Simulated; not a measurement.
# The vacancy V_Cd in CdS (F-43m) at charge −2, part 2 of 2

Aim: the structure, spin and electronic states of V_Cd in CdS (F-43m) with charge −2. The model is a cell of 24 host atoms with 1 Cd taken out.

Plane-wave PAW DFT, r2SCAN; relaxation and single points of a defect supercell at fixed charge in a uniform background.

So far: The structure; Relaxing the atoms, r2SCAN.

## Step 3: Single point

Level of this step: plane-wave PAW DFT, r2SCAN; single point of a charged defect supercell on the structure relaxed with r2SCAN; PAW set soft_1.

This run also reports how far each state near the gap is spread.

qm2.point/input.yaml

```yaml
crystal:
  checkpoint: "../qm2.relax.run"
  host: checkpoint
total_charge: -2
basis:
  ecutwfc: 500
  xc_grid: 2
hamiltonian:
  xc: r2scan
  pseudopotentials: { kind: paw, paw: { folder: soft_1 } }
kpoints:
  mp_grid: { grid: [2, 2, 2], shift: [0.5, 0.5, 0.5] }
scf:
  occupations: { method: fixed }
  max_iter: 100
output:
  forces: true
  eigenvalues: true
  charged_corrections:
    epsilon: 6.49
    static_epsilon: 10.34
    defect_position: [0.5, 0.5, 0.666667]
  eigenstates: { localisation: true }
  populations: true
  band_densities: [{ bands: [v1, v1] }, { bands: [c1, c1] }]
  write_density: true
  write_potential: true
  volumetric_format: npy
  elf: true
checkpoint:
  read: "../qm2.relax.run"
  write: "../qm2.point.run"
  compress: false
  write_wavefunctions: false
  write_every: 100000
```

The run is started by

```console
$ dft run input.yaml --threads 4 --pin off --max-ram 7536MiB --backend cpu --events-out ev --progress --plain --runs-dir out
```

Numbers of over 12 decimals in the logs are rounded to 6 here.

Log:

```text
[...]
crystal.checkpoint: the structure is that of <dir>, a `relax` run, at its step 4: its result, under r2scan at a charge of -2 e; 23 atoms read, 0 with a starting moment; crystal.structure_sha256 for this input is
[...]
Crystal: 23 atoms, lattice volume = 609.484 Å³
Basis set: ecut = 500 eV, 15465 PW (Γ), exchange–correlation on 128×128×192 points (8 copies of the dense FFT grid, shifted against one another)
Bands: 177, of which v1, the nominal top of the filled ones, is band 147 counted from 1 (146 counted from 0)
Symmetry: 1 space group operations
[...]
k-points: 4 of 8 (time reversal used)
[...]
Stability of the state it starts from, as read at its close in the unpolarized treatment: not read negative (Ritz values of 1 − χ₀K, real part plus size of imaginary part, from 0.95 to 1.0, by its mixing steps under no symmetry)
[...]
SCF iter   1: F=—  HF=-101823.959672 eV  |F-HF|=—  |Δ(HF+E_count)|=         —  Δρ=9.86e-7  dr2=8.79e-9  dr2_τ=2.51e-10  ethr=9.47e-12  ⟨swp⟩=3.0  Hψ=1768  notcnv=0
[...]
SCF iter   2: F=-101823.959672 eV  HF=-101823.959672 eV  |F-HF|=2.11e-9  |Δ(HF+E_count)|=   2.56e-9  Δρ=6.31e-7  dr2=4.24e-9  dr2_τ=4.74e-11  ethr=2.99e-12  ⟨swp⟩=7.0  Hψ=3820  notcnv=0
SCF 1 converged in 2 iterations: F = -101823.959672 eV  dr2 = 4.24e-9
[...]
SCF converged after 2 iterations
Free energy (F): -101823.959672 eV
[...]
Internal energy: -101823.959672 eV  (E = F + TS)
E sigma→0 (E₀):  -101823.959672 eV
Fermi energy:    5.820300 eV
[...]
--- Forces (eV/Å), atoms counted from 1 ---
  atom   1  Cd    -0.00453028     0.00581635    -0.00492593
  atom   2  S      0.00502617     0.00683494     0.00154018
  [... 1 atom left out ...]
  atom   4  S     -0.00034234     0.00378090     0.00244445
  [... 1 atom left out ...]
  atom   6  S      0.00275172     0.00106216     0.00158003
  atom   7  Cd    -0.00213040    -0.00115816     0.00229450
  [... 1 atom left out ...]
  atom   9  Cd    -0.00331282    -0.00593165    -0.00190038
  atom  10  S      0.00135887    -0.00107771     0.00682332
  [... 2 atoms left out ...]
  atom  13  Cd     0.00171896     0.00427211    -0.00687814
  [... 1 atom left out ...]
  atom  15  Cd    -0.00016991    -0.00308270    -0.00381811
  atom  16  S      0.00561674     0.00418547     0.00725646
  [... 2 atoms left out ...]
  atom  19  Cd     0.00279160    -0.00305879     0.00074509
  [... 1 atom left out ...]
  atom  21  Cd    -0.00807082    -0.00846747     0.00212015
  [... 2 atoms left out ...]
  max |Σ_I F_I| component: 5.07e-4 eV/Å
--- Charged-cell corrections in eV (Makov–Payne, q = -2.000 e, ε = 6.490 of the electrons, 10.340 with the ions) ---
[...]
E_corr1          = +1.458760  (monopole, q²α_M/2εL)
  F Makov-Payne    = n/a  (the rows are of the electrons' constant alone; dft place-levels tells what screens the charge)
[...]
--- Band table (eV) ---
[...]
[... further k-points left out ...]
--- Löwdin populations: 23 sites ---
  site symbol       q [e]
     0     Cd     18.7314
     1      S      7.1523
  [... 1 atom left out ...]
     3      S      7.0799
  [... 1 atom left out ...]
     5      S      7.0938
     6     Cd     18.7298
  [... 1 atom left out ...]
     8     Cd     18.7407
     9      S      7.0824
  [... 2 atoms left out ...]
    12     Cd     18.7301
  [... 1 atom left out ...]
    14     Cd     18.7408
    15      S      7.0824
  [... 2 atoms left out ...]
    18     Cd     18.7299
  [... 1 atom left out ...]
    20     Cd     18.7394
  [... 2 atoms left out ...]
  spilling = 0.007770 (of n_electrons = 294.000000)
--- Band densities, each state counted as filled ---
  window                                       electrons  max residual (eV)  cut levels
  bands: [v1, v1]                               2.000000             1.2e-9           0
  bands: [c1, c1]                               2.000000             2.4e-5           0
```

It took 14 s on 4 threads of AMD EPYC 9B14 (Zen 4), shared host; peak memory 2.7 GiB.

States next to the filling edge at the first k-point, on the run's own zero (eigenstates.tsv). The participation number counts the atoms that a state is spread over, of 23; bands count from 0.

| spin | band | energy (eV) | occupation | participation | largest share on | share |
| --- | --- | --- | --- | --- | --- | --- |
| both | 141 | 5.047 | 2.00 | 8.0 | S22 | 0.23 |
| both | 142 | 5.076 | 2.00 | 8.4 | S6 | 0.28 |
| both | 143 | 5.252 | 2.00 | 11.7 | S6 | 0.16 |
| both | 144 | 5.455 | 2.00 | 4.0 | S4 | 0.45 |
| both | 145 | 5.693 | 2.00 | 9.1 | S6 | 0.26 |
| both | 146 | 5.820 | 2.00 | 4.7 | S10 | 0.31 |
| both | 147 | 8.004 | 0.00 | 22.3 | Cd3 | 0.06 |
| both | 148 | 9.440 | 0.00 | 16.8 | Cd1 | 0.11 |
| both | 149 | 9.501 | 0.00 | 20.3 | Cd9 | 0.08 |
| both | 150 | 9.514 | 0.00 | 18.5 | Cd9 | 0.08 |
| both | 151 | 9.555 | 0.00 | 20.0 | Cd3 | 0.07 |

Under r2SCAN at the first k-point of a 2×2×2 shifted mesh, the highest filled state is spread over 5 of 23 atoms, and the lowest empty one, 2.18 eV above it, is spread over 22 of 23 atoms.

Löwdin populations of the atoms near the centre, and their excess over far atoms of the same element, which can also hold differences between inequivalent host sites (the log counts sites from 0):

| atom | distance from the centre (Å) | electrons | excess |
| --- | --- | --- | --- |
| S4 | 2.40 | 7.080 | -0.078 |
| S16 | 2.42 | 7.082 | -0.076 |
| S10 | 2.43 | 7.082 | -0.076 |
| S6 | 2.46 | 7.094 | -0.064 |
| Cd21 | 4.05 | 18.739 | 0.002 |
| Cd19 | 4.07 | 18.730 | -0.008 |
| Cd15 | 4.07 | 18.741 | 0.003 |
| Cd9 | 4.07 | 18.741 | 0.003 |

Smooth density of the highest filled band in the ac plane at fractional y = 0.500, through the centre, with atoms of Cd within 0.45 Å of it.

Ten steps, logarithmic in the rise over the least value, from '0' (0.000 Å⁻³) to '9' (0.082 Å⁻³), each cell a mean:
```
33202333212332000110012
02101333321122001111100
00001344320001000121000
00000245542100000011000
00000123443200000000000
10000001222210000001100
43211222110001222112442
76423455431002345432467
77534578764202568875346
44424679997522479997643
31124677898642368998654
42113566566642135787544
32101344422322112444223
11100122221100000010111
31000000134442000000344
54100111035653100000145
45401333213444101211013
11102455431002101222100
00002355543100001232100
00001244432110000122100
00000122221000000011100
00000000000000000000000
00000100012100000000122
32101222123431000000123
```
Columns run along a (8.3 Å), rows up along c (12.5 Å). Atoms in or near the plane, at fractional coordinates: Cd at (0.01, 0.00), Cd at (0.00, 0.34), Cd at (0.01, 0.66), Cd at (0.50, 0.00), Cd at (0.49, 0.35).

Smooth density of the lowest empty band in the ac plane at fractional y = 0.500, through the centre, with atoms of Cd within 0.45 Å of it.

Ten steps, logarithmic in the rise over the least value, from '_' (0.02 × 1e-2 Å⁻³) to '@' (1.95 × 1e-2 Å⁻³), each cell a mean:
```
%%##====::--==----====####==**++--======****++
++++++++==++####++====++++++++====**####++++++
++****++==++######**==++++****++==**##%%##++==
====++++====++**##**++====++++======++****++==
==========--====++++++================++++====
++++====----::------------------==++++******++
******++==--::::::........::::----==++****++++
##++**++====----::..______..::--====++****++**
##++========++==--::..______..--==++++==++++++
------::::==****++==::________::==******==----
--====--..--**####++--....____..--++######++..
..--====--__--******==--::::::::::--++**##++::
--====++====--::----------------==========--::
******++++++++**++++++++**++++++++++******++++
**####**++++****##++++****##**++++++**####++**
@@**####++====++**++##@@##****++====++####**@@
%%******++========****####++**++====++++******
%%%%%%##++++####**++++##%%%%##**++**####**++##
##%%%%##++==##%%%%**==++######**==**%%%%##++++
++**##****====**##**==--++******++==++****++--
++++******++==--------==++++******++++++======
********++++****++++++**************######****
**####**++==++**##**==**####****++**##%%%%**++
@@****++--..::==**++**%%######++====++##%%**%%
```
Columns run along a (8.3 Å), rows up along c (12.5 Å). Atoms in or near the plane, at fractional coordinates: Cd at (0.01, 0.00), Cd at (0.00, 0.34), Cd at (0.01, 0.66), Cd at (0.50, 0.00), Cd at (0.49, 0.35).

ELF in the ac plane at fractional y = 0.500, through the centre, with atoms of Cd within 0.45 Å of it. It is the smooth field of the valence electrons, not physical close to the nuclei.

Values, 13 rows by 16 columns, each cell a mean:
```
0.59 0.46 0.21 0.45 0.70 0.60 0.34 0.39 0.60 0.40 0.19 0.54 0.76 0.67 0.37 0.32
0.23 0.17 0.14 0.44 0.80 0.84 0.82 0.57 0.24 0.17 0.13 0.45 0.79 0.83 0.82 0.58
0.28 0.08 0.03 0.11 0.40 0.69 0.80 0.75 0.43 0.09 0.03 0.09 0.30 0.49 0.53 0.48
0.30 0.17 0.09 0.14 0.14 0.09 0.12 0.14 0.07 0.02 0.08 0.15 0.13 0.14 0.25 0.35
0.79 0.46 0.20 0.49 0.75 0.72 0.49 0.15 0.01 0.08 0.53 0.76 0.70 0.46 0.27 0.53
0.26 0.29 0.19 0.43 0.78 0.84 0.87 0.75 0.26 0.04 0.40 0.81 0.87 0.83 0.69 0.35
0.27 0.11 0.08 0.17 0.42 0.58 0.63 0.61 0.42 0.10 0.04 0.29 0.55 0.65 0.62 0.52
0.26 0.15 0.06 0.05 0.10 0.19 0.29 0.35 0.26 0.15 0.05 0.04 0.10 0.18 0.27 0.34
0.75 0.38 0.16 0.32 0.40 0.26 0.30 0.67 0.73 0.36 0.16 0.34 0.42 0.26 0.29 0.65
0.29 0.27 0.17 0.55 0.81 0.79 0.58 0.31 0.28 0.26 0.17 0.58 0.81 0.79 0.58 0.30
0.30 0.10 0.09 0.34 0.68 0.80 0.81 0.70 0.32 0.10 0.09 0.36 0.69 0.80 0.81 0.68
0.20 0.09 0.03 0.05 0.14 0.25 0.31 0.31 0.22 0.09 0.02 0.04 0.15 0.26 0.30 0.28
0.60 0.31 0.15 0.21 0.22 0.19 0.35 0.61 0.52 0.25 0.12 0.21 0.23 0.17 0.30 0.55
```
Columns run along a (8.3 Å), rows up along c (12.5 Å). Atoms in or near the plane, at fractional coordinates: Cd at (0.01, 0.00), Cd at (0.00, 0.34), Cd at (0.01, 0.66), Cd at (0.50, 0.00), Cd at (0.49, 0.35).

From the caveats of place-levels on the r2SCAN run of this state at a 2×2×2 shifted mesh, each cut to its opening words:

- charge −2: how wide its charge is, is not read beside other atoms or cores, and a band state would take no correction
- charge −2: its alignment with the host at atomic sites is doubtful: the mean over the far sites moves by +0.1203 eV from their farther parts to their nearer, more than [...]

## Step 4: Results

```yaml
charge: −2
total_moment: none, the run has no spin polarisation
energy_gained_in_the_first_finished_relaxation_of_this_state_as_set_up: 0.80 eV, from the randomly displaced start
largest_displacement_from_the_ideal_sites: 0.15 Å
atoms_nearest_to_the_centre: S 2.40, S 2.42, S 2.43, S 2.46, Cd 4.05, Cd 4.07, Cd 4.07, Cd 4.07, Cd 4.08, Cd 4.08 Å
correction_by_place_levels_image_charge_and_alignment_r2scan: 2.19 eV
highest_filled_state_at_the_first_k_point: spread over 5 of 23 atoms
lowest_empty_state_at_the_first_k_point: 2.18 eV above it, spread over 22 of 23 atoms
```

What this shows: At charge −2 the cell relaxes by 0.80 eV from its start (a figure that depends in part on that start) in its first finished relaxation; after the last one (r2SCAN) atoms stand up to 0.15 Å from the ideal sites; at the first k-point the highest filled state is spread over 5 of 23 atoms and the lowest empty one lies 2.18 eV above it. place-levels (r2SCAN) holds charge −2 at 0 μB, and puts (−1/−2) at 0.65 eV above the valence top, with a gap of 1.54 eV. The energy fell by 0.803 eV from the randomly displaced start; against the sites as typed, Cd17 ends farthest off, by 0.15 Å, once the mean shift is taken out. Limits: the images are only 8.3 Å apart; r2SCAN makes the gap too small and tends to spread out bound carriers; spin–orbit coupling, which can matter with heavy atoms, is left out.

[Logs are printed without paths, hosts, clocks, repeated set-up lines and the standing remarks that a program may print on its own settings, such as how far it seeks lower states.]

[Hosts, paths, dates, database ids (printed as entryN), source tags and the programs' standing remarks are cut or masked in the printed files.]

[A defect's name tells the site on which it was built; relaxed atoms can leave that site.]

[For some hosts the program warned that the k-mesh of the response run may be too coarse for force constants and the static dielectric constant; such warnings are not shown here.]
